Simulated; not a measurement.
# Calculated records

```
! title: ErBi (Fm-3m): electron–phonon coupling and resistivity
! method: DFT PBEsol, scalar-relativistic, plane waves, PAW, the trivalent lanthanide norm-conserving with 4f in the core
! program: unnamed code
! settings of one run: cutoff 761.919 eV, 12×12×12 k-mesh, Methfessel-Paxton occupations, smearing width 0.2 eV, 16×16×16 scattering mesh, 4×4×4 q-mesh
! cost: 8 runs, 31 min in all on 4 threads of Arm Neoverse V1, shared host (the runs of this entry)
! notes: The files freeze the 4f shell of Er into the core, so its moment is left out. The program’s warnings: mixed PAW set and pseudo functional mismatch. The resistivity is not converged: the component that moves most changes by 34 % between the two finest meshes at 300 K. No spin–orbit coupling, which matters for Bi. In the run quoted no mode is imaginary at the wavevectors of the 4×4×4 mesh; wavevectors off that mesh are interpolated. Only scattering by harmonic phonons counts; impurities, grain boundaries and thermal expansion are left out.
! run: PBEsol, q 4×4×4, k 12×12×12, scattering 16×16×16
! coupling constant λ: 0.126
! log mean phonon energy ħω_log: 10.6 meV
! states at the Fermi level: 0.153 states/eV/spin/cell
! resistivity at 300 K: 21.0 μΩ cm
! Drude plasma energy: 2.75 eV
! resistivity times mean free path: 49.9 × 10⁻¹⁶ Ω m²
! Hall coefficient at 300 K: 144 × 10⁻¹¹ m³/C
! change between its two finest scattering meshes: λ 1 %, resistivity at 300 K 34 %
! time of that run: 24 min
CELL_PARAMETERS angstrom
0.00000 3.09144 3.09144
3.09144 0.00000 3.09144
3.09144 3.09144 0.00000
ATOMIC_POSITIONS crystal
Er 0.50000 0.50000 0.50000
Bi 0.00000 0.00000 0.00000
```

[Logs are printed without paths, hosts, clocks, repeated set-up lines and the standing remarks that a program may print on its own settings, such as how far it seeks lower states.]

[Hosts, paths, dates, database ids (printed as entryN), source tags and the programs' standing remarks are cut or masked in the printed files.]
